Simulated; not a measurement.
# Bands by layer and vacuum level of monolayer GaS, strain -2 %, part 2 of 2

Wanted: the bands by layer, the work function or ionisation potential, and valence spectra of monolayer GaS, strain -2 %.

DFT, PBEsol, plane-wave PAW, scalar-relativistic; PAW set soft_1.

So far, gap on the k-mesh (eV): step 2 (the crystal that the slab is cut from) 1.46.

### Step 4. Layer-resolved bands, DOS and potential

The main run: bands along the zone's path, the projected DOS and the planar potential.

Input file input.yaml:

```yaml
crystal:
  lattice:
    - [3.5133000002, 0.0, 0.0]
    - [-1.7566500001, 3.0426070513, 0.0]
    - [0.0, 0.0, 19.65]
  atoms:
    - { symbol: S, position: [0.6666666667, 0.3333333333, 0.6180363586] }
    - { symbol: Ga, position: [0.3333333333, 0.6666666667, 0.5616490575] }
    - { symbol: Ga, position: [0.3333333333, 0.6666666667, 0.4383509425] }
    - { symbol: S, position: [0.6666666667, 0.3333333333, 0.3819636414] }
kpoints:
  mp_grid: { grid: [12, 12, 1] }
scf:
  occupations: { method: fermi_dirac, width: 0.02 }
  n_extra_bands: 8
hamiltonian:
  xc: pbesol
  pseudopotentials: { kind: paw, paw: { folder: soft_1 }, xc_functional: pbe }
output:
  forces: true
  write_potential: true
  volumetric_format: []
  dos:
    projected: true
    de: 0.05
    e_range: [-30, 12]
    method: { smearing: { sigma: 0.12, scheme: gaussian } }
  eigenstates:
    kpoints:
      - [0.33333333, 0.33333333, 0.0]
      - [0.31666667, 0.31666667, 0.0]
      - [0.3, 0.3, 0.0]
      - [0.28333333, 0.28333333, 0.0]
      - [0.26666667, 0.26666667, 0.0]
      - [0.25, 0.25, 0.0]
      # [... 40 more points ...]
      - [0.36666667, 0.26666667, 0.0]
      - [0.35, 0.3, 0.0]
    e_range: [-8.0, 6.0]
    unfold:
      supercell_matrix: [[1, 0, 0], [0, 1, 0], [0, 0, 1]]
      layers:
        axis: 3
        edges: [0.178401, 0.440256, 0.558193, 0.558293, 0.821599]
```

Command:

```bash
$ dft run input.yaml --threads 4 --pin off --max-ram 11264MiB --backend cpu --events-out ev --progress --plain --runs-dir out
```

Numbers of over 12 decimals in the logs are rounded to 6 here.

What it wrote:

```text
[...]
Crystal: 4 atoms, lattice volume = 210.050 Å³
Basis set: ecut = 420 eV, 4103 PW (Γ), exchange–correlation on 48×48×270 points (8 copies of the dense FFT grid, shifted against one another)
Bands: 27, of which v1, the nominal top of the filled ones, is band 19 counted from 1 (18 counted from 0)
Symmetry: 12 space group operations
[...]
k-points: 19 of 144 (time reversal used)
[...]
SCF iter   1: F=—  HF=-9259.209700 eV  |F-HF|=—  |Δ(HF+E_count)|=         —  Δρ=2.70e-2  dr2=1.59e0  ethr=3.10e-3  ⟨swp⟩=9.4  Hψ=3162  notcnv=0
[...]
SCF iter   9: F=-9258.802641 eV  HF=-9258.802641 eV  |F-HF|=4.12e-9  |Δ(HF+E_count)|=   1.22e-7  Δρ=1.33e-6  dr2=5.77e-9  ethr=2.63e-10  ⟨swp⟩=19.5  Hψ=4639  notcnv=0
SCF 1 converged in 9 iterations: F = -9258.802641 eV  dr2 = 5.77e-9
[...]
WARN: The input density's exchange-correlation potential varies sharply where the density is thin. Do not read a vacuum level from v_tot or v_xc, or from such a field of the output density. On a cell that repeats whose density bears no net charge and no dipole along the vacuum's axis use v_es (v_loc + v_h of the components); under efield.dipole_correction with no amplitude use v_es + v_field, which holds any external [...]
SCF converged after 9 iterations
Free energy (F): -9258.802641 eV
[...]
Internal energy: -9258.802641 eV  (E = F + TS)
E sigma→0 (E₀):  -9258.802641 eV
Fermi energy:    -0.220599 eV
[...]
--- Forces (eV/Å), atoms counted from 1 ---
  atom   1  S      0.00000000     0.00000000     0.05619396
  atom   2  Ga    -0.00000000     0.00000000     0.02697310
  atom   3  Ga    -0.00000000     0.00000000    -0.02697310
  atom   4  S      0.00000000     0.00000000    -0.05619396
  max |Σ_I F_I| component: 1.11e-16 eV/Å
--- Band table (eV; the first three rows and the last of 19) ---
  k-point 0: bands = [... 15 lower, -2.1056, -2.0083, -2.0083, -1.6568, 1.5087, 2.5059, 4.1472, 4.1472, ... 4 higher]
  k-point 1: bands = [... 15 lower, -2.5369, -2.2303, -2.1190, -1.5857, 1.9148, 2.9067, 3.7841, 4.2911, ... 4 higher]
  k-point 2: bands = [... 15 lower, -3.4879, -2.5397, -2.3967, -1.5331, 2.4378, 2.5888, 4.1338, 4.3870, ... 4 higher]
  k-point 18: bands = [... 15 lower, -5.3546, -3.7281, -3.0697, -2.8688, 1.1155, 2.5782, 3.4915, 4.1858, ... 4 higher]
```

It took 9.7 s on 4 threads of Arm Neoverse V1, shared host; peak memory 0.54 GiB.

This step gave:

* free energy: -9258.8026 eV
* Fermi energy: -0.2206 eV
* gap on the k-mesh: 2.593 eV
* share of occupied states in no projected shell: 0.0034 of the occupied states in the window
* ionisation potential, upper face: 6.349 eV
* upper vacuum level less the lowest empty level (Kohn–Sham affinity): 3.757 eV
* ionisation potential, lower face: 6.349 eV

A(k,E), total over k along the path and E. Zero: valence-band maximum.

Ten even steps from '0' (0.07 eV⁻¹) to '9' (4.35 eV⁻¹), each cell a mean:
```
211001233235554322443110145222
222223212331012100013444432222
222233344222122321000112100112
111223221221212233221000012211
001210000012221001222222232100
221000000000100000022333321122
000000000000000000000000000000
000000000000000000000000000000
000000000000000000000000000000
000000000000000000000000000000
000012222234543322220000000000
001221001369996421112210000000
332100024452125444422233333333
332222442410001421245677633333
221126534100000143232222453222
012453231000000012100012223100
123432212222222222222221123321
332100120000000002210000000233
110001100000000000110000000011
000121000000000000011000000000
222211221100000011111210011222
111221111122222211122112221111
```
Columns: k along the path (Å⁻¹) from 0 to 2.82; rows upwards: E (eV) from -6.39 to 5.66.

A(k,E), top over k along the path and E. Zero: valence-band maximum.

Ten even steps from '_' (0.02 eV⁻¹) to '@' (2.04 eV⁻¹), each cell a mean:
```
....________..::::::::--------::::::----::..____..----......
..................--::______....______..::----------........
........::::::----::::::..::::::::..________......______....
..................::..........::----::..__________..........
______..____________..::::::..____......::::::..::::..______
....____________________..____________....::::::::..____....
____________________________________________________________
____________________________________________________________
____________________________________________________________
____________________________________________________________
__________......::::--==++==--::::::....____________________
______....______..--**@@@@@@**==::..........________________
::::..________::====++::..::++========::....::::::::::::::::
::::::::::::====::==..______..==::..::==++******++--::::::::
::::....::++++--==..__________..----::::::::::::====::::::::
____::====::..::..______________..::..______......::--..____
....----::::::..::::::::::::::::::::::..............::--::..
----::..____..::__________________......______________::----
....______....______________________....________________....
______..::..__________________________....__________________
::::::::........____________________..__..::..____....::::::
............__________........________........::::..........
```
Columns: k along the path (Å⁻¹) from 0 to 2.82; rows upwards: E (eV) from -6.39 to 5.66.

A(k,E), middle over k along the path and E. Zero: valence-band maximum.

Values in eV⁻¹, 12 rows by 16 columns, each cell a mean:
```
0.56 0.43 0.38 0.42 0.33 0.41 0.41 0.41 0.26 0.27 0.45 0.39 0.31 0.55 0.54 0.56
0.34 0.38 0.47 0.53 0.47 0.21 0.12 0.15 0.36 0.24 0.11 0.16 0.23 0.15 0.26 0.34
0.31 0.45 0.36 0.13 0.06 0.10 0.14 0.13 0.09 0.29 0.38 0.31 0.29 0.46 0.47 0.31
0.25 0.09 0.04 0.03 0.02 0.02 0.03 0.02 0.02 0.04 0.11 0.22 0.25 0.13 0.11 0.25
0.03 0.03 0.03 0.03 0.03 0.03 0.02 0.03 0.03 0.03 0.03 0.03 0.03 0.03 0.03 0.03
0.04 0.05 0.15 0.25 0.24 0.23 0.23 0.23 0.23 0.25 0.19 0.06 0.03 0.03 0.04 0.04
0.35 0.37 0.22 0.08 0.12 0.17 0.18 0.19 0.14 0.13 0.20 0.35 0.34 0.34 0.36 0.34
0.41 0.19 0.16 0.22 0.15 0.07 0.02 0.04 0.12 0.13 0.21 0.27 0.34 0.33 0.31 0.43
0.11 0.31 0.36 0.19 0.13 0.10 0.10 0.10 0.11 0.16 0.12 0.22 0.31 0.33 0.25 0.11
0.20 0.17 0.10 0.12 0.10 0.08 0.09 0.08 0.09 0.13 0.19 0.15 0.07 0.08 0.17 0.20
0.06 0.05 0.10 0.09 0.06 0.04 0.04 0.04 0.05 0.07 0.10 0.04 0.02 0.02 0.03 0.06
0.15 0.20 0.29 0.37 0.43 0.44 0.43 0.44 0.44 0.40 0.31 0.16 0.08 0.08 0.11 0.15
```
Columns: k along the path (Å⁻¹) from 0 to 2.82; rows upwards: E (eV) from -6.39 to 5.66.

Peaks of A(k,E) at the labelled points: for each region the eleven nearest the zero at most, each over 6 % of that point's highest, and the highest may be left out; weight and spread sum the levels within three half widths or 0.3 eV, so near peaks share levels. Peaks of the spectral function, the first 40 of 68 rows:

```tsv
point	weight on	E (eV)	A (1/eV)	weight near the peak	rms spread of levels (eV)
K	total	-5.75	1.737	1	0
K	total	-4.23	1.971	2	0.208
K	total	-3.83	1.97	2	0.208
K	total	-2.19	1.863	1	0
K	total	-1.45	2.681	2	0.1
K	total	2.65	1.653	1	0
K	total	4.11	1.727	1	0
K	total	5.03	1.803	1	0
K	total	5.71	1.751	1	0
K	top	-5.75	0.781	0.456	0
K	top	-4.23	0.835	0.876	0.208
K	top	-3.83	0.884	0.876	0.208
K	top	-2.19	0.708	0.382	0
K	top	-1.51	0.945	0.654	0.094
K	top	2.65	0.366	0.218	0
K	top	4.11	0.58	0.344	0
K	top	5.03	0.394	0.201	0
K	top	5.71	0.606	0.358	0
K	middle	-5.75	0.181	0.091	0
K	middle	-4.23	0.307	0.254	0.198
K	middle	-3.85	0.211	0.254	0.198
K	middle	-2.19	0.455	0.24	0
K	middle	-1.35	1.047	0.698	0.075
K	middle	2.65	0.928	0.569	0
K	middle	4.11	0.577	0.319	0
K	middle	5.03	1.019	0.599	0
K	middle	5.71	0.551	0.292	0
Γ	total	-6.17	1.613	1	0
Γ	total	-3.39	1.643	1	0
Γ	total	-0.53	6.349	5	0.166
Γ	total	3.05	1.72	1	0
Γ	total	4.03	1.765	1	0
Γ	total	5.71	4.379	4	0.15
Γ	top	-6.17	0.334	0.204	0
Γ	top	-3.39	0.673	0.409	0
Γ	top	-0.53	2.993	2.274	0.153
Γ	top	3.05	0.729	0.425	0
Γ	top	4.03	0.78	0.448	0
Γ	top	5.73	1.432	1.308	0.15
Γ	middle	-6.17	0.952	0.596	0
```

The DOS has structure finer than the step of the table below, so its rows give means over 1 eV, whole bins alone (the curve runs from -16.2 to 6.54 eV). Peaks (eV: height): total -13.9: 39.6, -2.2: 5.07, 5.9: 5.23; S 3p -3.4: 2.77, -2.2: 3.91, -1.8: 4.15, -1.2: 1.99; Ga 4p -3.5: 1.28, 2.8: 1.13, 5.1: 2.24, 5.7: 2.61; S 3s -14.3: 1.49, -11.5: 2.35, -5.9: 0.452; Ga 4s -6.6: 1.09, -5.9: 1.38, -3.4: 0.394, 4.0: 1.51.

DOS against E, zero at the valence-band maximum; means over each step; values in states/eV/cell:

```tsv
E (eV)	total	S 3p	Ga 4p	S 3s	Ga 4s	Ga 3d
-15	0.0877	3.8e-4	0.00182	0.00916	3.8e-4	0.0759
-14	19.7	0.0619	0.123	0.435	0.0564	19.0
-13	1.13	0.0197	0.153	0.436	0.155	0.359
-12	2.07	0.0371	0.402	1.18	0.155	0.296
-11	0.990	0.00652	0.175	0.647	0.0231	0.138
-10	0	0	0	0	0	0
-9	0	0	0	0	0	0
-8	0	0	0	0	0	0
-7	0.605	0.238	0.0321	0.0157	0.312	0.00265
-6	2.18	0.795	0.359	0.201	0.802	0.00961
-5	0.546	0.289	0.0567	0.0465	0.144	0.00327
-4	1.02	0.592	0.222	0.0686	0.124	0.00533
-3	2.46	1.54	0.673	0.0851	0.133	0.0111
-2	3.89	3.09	0.613	0.0729	0.0698	0.0215
-1	2.24	1.51	0.554	0.0234	0.125	0.0117
0	1.04	0.712	0.217	0.00723	0.0795	0.00365
1	0	0	0	0	0	0
2	0.0215	0.00605	0.0103	0.00227	0.00111	8.3e-5
3	1.82	0.557	0.716	0.120	0.288	0.00529
4	2.05	0.620	0.360	0.105	0.823	0.00177
5	2.23	0.340	1.14	0.139	0.122	0.00251
6	3.84	0.584	1.85	0.132	0.152	0.00268
```

Simulated valence spectra by photon energy, shown to 13 eV, since a deeper line would dwarf them at some energies; the 100 % can be that line's tail at the edge; this run's widths, added to any smearing of the DOS itself: Gaussian 0.1 eV, Lorentzian 0.2 eV. Table of intensity by binding energy, zero at the valence-band maximum; values in % of the maximum within 13 eV:

```tsv
binding energy (eV)	21.2 eV	150 eV	1486.7 eV	5950 eV
-1	1.50	0.996	0.913	0.604
0	33.4	15.8	15.8	11.5
1	53.6	25.3	26.4	19.1
2	91.2	43.7	39.6	22.9
3	39.4	19.1	20.7	15.3
4	17.9	9.76	12.2	11.5
5	11.7	7.79	11.5	14.0
6	30.0	21.0	43.0	62.2
7	4.75	4.45	7.08	10.1
8	0.613	2.29	1.92	1.40
9	0.321	3.05	2.27	1.24
10	0.210	4.99	3.83	2.15
11	-	19.1	22.4	20.0
12	-	56.1	68.1	63.5
```

Maxima picked by a test of local sharpness, so broad peaks and shoulders can be missing; peaks within 0.45 eV of a curve's cut are left out. Valence peaks, by row, the first 40 of 46 rows:

```tsv
photon energy (eV)	binding energy (eV)	height (% of the maximum within 13 eV)	main shell	its share (%)
21.2	6.538	18.6	S 3p	93.84
21.2	5.838	34.92	S 3p	85.52
21.2	5.038	12.4	S 3p	92.86
21.2	3.388	66.51	S 3p	87.49
21.2	2.738	49.62	S 3p	89.67
21.2	2.188	94.88	S 3p	93.33
21.2	1.788	100	S 3p	94.6
21.2	1.138	57.14	S 3p	88.72
21.2	0.08755	37.67	S 3p	91.66
150	13.89	2644	Ga 3d	99.85
150	11.54	71.49	Ga 3d	67.54
150	6.538	13.93	S 3p	57.29
150	5.888	23.74	S 3p	56.83
150	5.038	8.223	S 3p	64.05
150	3.388	32.62	S 3p	81.57
150	2.738	23.64	S 3p	86.06
150	2.188	45.34	S 3p	89.31
150	1.788	47.84	S 3p	90.41
150	1.138	26.86	S 3p	86.29
150	0.08755	17.79	S 3p	88.76
1487	13.89	1510	Ga 3d	99.3
1487	12.44	61.87	Ga 3d	45.93
1487	11.49	100	S 3s	65.89
1487	6.538	27.68	Ga 4s	61.53
1487	5.888	47.94	Ga 4s	44.75
1487	5.038	12.19	Ga 4s	35.78
1487	4.488	10.34	S 3p	33.45
1487	3.388	39.36	S 3p	49.66
1487	2.788	23.94	S 3p	62.23
1487	2.188	41.81	S 3p	71.15
1487	1.788	42.39	S 3p	74.96
1487	1.138	28.46	S 3p	59.84
1487	0.08755	18.04	S 3p	64.32
5950	13.94	311	Ga 3d	94.86
5950	12.79	46.44	S 3s	61.48
5950	11.49	100	S 3s	85.65
5950	6.538	43.86	Ga 4s	84.35
5950	5.888	68.67	Ga 4s	67.85
5950	5.038	14.97	Ga 4s	63.26
5950	4.488	11.96	Ga 4s	56.07
```

The planar mean, electrostatic potential oscillates, so the rows of the table below give means over windows of 1 Å about each position, cut where the curve ends. Its maxima inside the range that stand out by 2 % of the span (Å: eV): 8.7: 2.26, 9.9: 2.82, 10.9: 2.26. Its minima: 7.9: -7.73, 9.2: 0.273, 10.5: 0.273, 11.8: -7.73.

From the valence-band maximum. Planar mean, electrostatic potential against z; means over each step:

z (Å), planar mean, electrostatic potential (eV) and a bar from the least value:
```
        0       6.35 ##############################
        1       6.35 ##############################
        2       6.35 ##############################
        3       6.35 ##############################
        4       6.35 ##############################
        5       6.32 ##############################
        6       5.75 #############################
        7      -1.49 ###########
        8      -4.67 ####
        9       1.25 ##################
       10       1.77 ###################
       11       0.74 #################
       12      -6.35 
       13       2.25 ####################
       14       6.15 ##############################
       15       6.34 ##############################
       16       6.35 ##############################
       17       6.35 ##############################
       18       6.35 ##############################
       19       6.35 ##############################
```

The intensity has structure finer than the step of the table below, so its rows give means over 1 eV, whole bins alone (the curve runs from -16.2 to 1.44 eV). Peaks (eV: height): S K-beta -2.0: 99.9; S K-beta, E along x -5.9: 35.7, -1.9: 84.8; S K-beta, E along y -5.9: 35.7, -1.9: 84.8; S K-beta, E along z -2.0: 131; S L2,3 -14.3: 38.1, -11.6: 99.5, -6.0: 15.2.

Shapes are the site's partial DOS without matrix elements, which overweights lines from ligand s bands. Intensity against emission energy less the core level's binding energy, zero at the valence-band maximum; means over each step; 7 of 10 lines; values in % of the unpolarised maximum:

```tsv
emission energy less the core level's binding energy (eV)	S K-beta	S K-beta, E along x	S K-beta, E along y	S K-beta, E along z	S L2,3	Ga K-beta valence	Ga K-beta valence, E along x
-15	0.669	0.546	0.546	0.913	4.50	12.6	13.5
-14	1.91	1.80	1.80	2.14	22.7	22.3	23.4
-13	1.42	1.49	1.49	1.27	26.3	34.7	36.4
-12	1.59	1.77	1.77	1.22	67.8	47.0	54.1
-11	1.01	1.08	1.08	0.868	38.2	35.0	42.2
-10	0.887	0.966	0.966	0.729	0.544	17.3	19.4
-9	1.28	1.45	1.45	0.943	0.187	12.4	11.9
-8	2.55	3.11	3.11	1.45	0.132	14.5	11.7
-7	11.3	15.2	15.2	3.59	1.41	25.5	17.3
-6	25.7	32.8	32.8	11.6	10.9	42.5	25.3
-5	19.1	24.2	24.2	8.97	3.43	46.2	34.7
-4	31.9	33.4	33.4	29.0	4.36	67.1	62.5
-3	61.7	57.4	57.4	70.3	4.87	94.7	92.2
-2	92.6	79.9	79.9	118	3.91	98.5	95.1
-1	63.4	61.0	61.0	68.2	1.65	84.1	63.7
0	30.5	17.7	17.7	56.2	0.478	51.8	30.0
```

The spectra weight each projected shell by its atomic cross section (Dirac–Hartree–Slater) and angular factor, for unpolarised light with the analyser at 54.7° from the beam. Broadening, on top of any smearing of the DOS itself: a Gaussian of 0.1 eV and a Lorentzian of 0.2 eV plus 0 times the binding energy (full widths), Fermi edge at 20 K. Each atom is damped by exp[−depth/(λ cos θ)], θ = 45° from the normal, λ from the universal curve. Curves are cut 10 eV under the photon energy, above any shell that the free atom's threshold puts out of reach, or at the lower edge of the window: 10.4 eV at 21.2 eV, 16.2 eV at 150 eV, 16.2 eV at 1486.7 eV and 16.2 eV at 5950 eV. Dipole terms alone, which is rough above 3 keV; no background, satellites or final-state effects.

Share of each shell in the spectrum's area (%), by photon energy:

```tsv
shell	21.2 eV	150 eV	1486.7 eV	5950 eV
S 3s	0.0	1.9	8.6	29.2
S 3p	91.0	5.5	6.2	6.0
Ga 4s	0.2	0.4	3.4	19.2
Ga 4p	8.9	0.2	2.1	4.8
Ga 3d	0.0	92.0	79.7	40.9
```

Regions along c: top from 11.0 to 16.1 Å, middle from 8.7 to 11.0 Å. The top region's edge passes close to a layer, so the weights are only a guide.

States with weight above 0.08 nearest the zero at K of the zone, within the window kept, -6.7 to 5.7 eV (levels that the program groups as degenerate share a row):

```tsv
E (eV)	weight, total	weight, top	weight, middle
-5.75	1.00	0.46	0.09
-4.24	1.00	0.42	0.17
-3.82	1.00	0.46	0.09
-2.19	1.00	0.38	0.24
-1.54	1.00	0.44	0.12
-1.34	1.00	0.21	0.58
2.65	1.00	0.22	0.57
4.11	1.00	0.34	0.32
5.03	1.00	0.20	0.60
5.72	1.00	0.36	0.29
```

States with weight above 0.08 nearest the zero at Γ of the zone, within the window kept, -6.7 to 5.7 eV (levels that the program groups as degenerate share a row):

```tsv
E (eV)	weight, total	weight, top	weight, middle
-6.16	1.00	0.20	0.60
-3.39	1.00	0.41	0.19
-0.57	2.00	0.95	0.11
-0.47	2.00	0.96	0.08
-0.12	1.00	0.36	0.27
3.04	1.00	0.42	0.15
4.04	1.00	0.45	0.10
5.68	2.00	0.64	0.73
```

States with weight above 0.08 nearest the zero at M of the zone, within the window kept, -6.7 to 5.7 eV (levels that the program groups as degenerate share a row):

```tsv
E (eV)	weight, total	weight, top	weight, middle
-6.06	1.00	0.46	0.09
-3.10	1.00	0.30	0.39
-1.99	1.00	0.45	0.10
-1.83	1.00	0.43	0.13
-1.76	1.00	0.47	0.06
-1.22	1.00	0.27	0.47
2.59	1.00	0.30	0.40
2.98	1.00	0.41	0.19
4.59	1.00	0.38	0.25
4.86	1.00	0.37	0.27
```

The largest force component on a free atom is 0.056 eV/Å, a little over the usual target of 0.03 eV/Å.

### Step 5. What came out

| Quantity | Value |
| --- | --- |
| ionisation potential | 6.35 eV |
| electron affinity (Kohn–Sham) | 3.76 eV |

What this shows: The valence top of monolayer GaS, strain -2 % lies 6.35 eV below the vacuum and the lowest empty level 3.76 eV. The gap on the path is indirect, from a point between K and Γ to M. The scalar-relativistic gap is 1.13 eV wider than in the crystal as given, the usual direction, since the bands that disperse along the stacking narrow in few sheets; relaxation of the sheet may add to it. At 21.2 eV the valence spectrum has its highest listed peaks within 9.95 eV at 1.1 eV (S 3p), 1.8 eV (S 3p), 2.2 eV (S 3p), 2.7 eV (S 3p) and 3.4 eV (S 3p). At 1486.7 eV the valence spectrum has its highest listed peaks within 13 eV at 1.8 eV (S 3p), 2.2 eV (S 3p), 5.9 eV (mixed, Ga 4s leading), 11.5 eV (S 3s) and 12.4 eV (mixed, Ga 3d leading), and the deeper Ga 3d line at 13.9 eV is higher still (without the spin–orbit splitting that a measurement shows). The shell named is the one with most of the intensity, cross sections included, not always the one with most states there. In the main run, from 1486.7 eV towards hard X-rays the S 3s share grows by 21 points, as its cross section falls more slowly with photon energy than those of the shells it gains on. The strain counts from the parent's lattice, not from this functional's own. Semilocal functionals put filled localised shells such as Ga 3d too near the top of the filled states. The affinity uses the Kohn–Sham gap, which is too small, so the true affinity is lower and the true ionisation potential usually higher.

[Logs are printed without paths, hosts, clocks, repeated set-up lines and the standing remarks that a program may print on its own settings, such as how far it seeks lower states.]

[Hosts, paths, dates, database ids (printed as entryN), source tags and the programs' standing remarks are cut or masked in the printed files.]

[Maps of the electrostatic potential energy from the program leave out the sawtooth potential of an applied field or a dipole correction, so their vacuum need not be flat; work functions include it.]
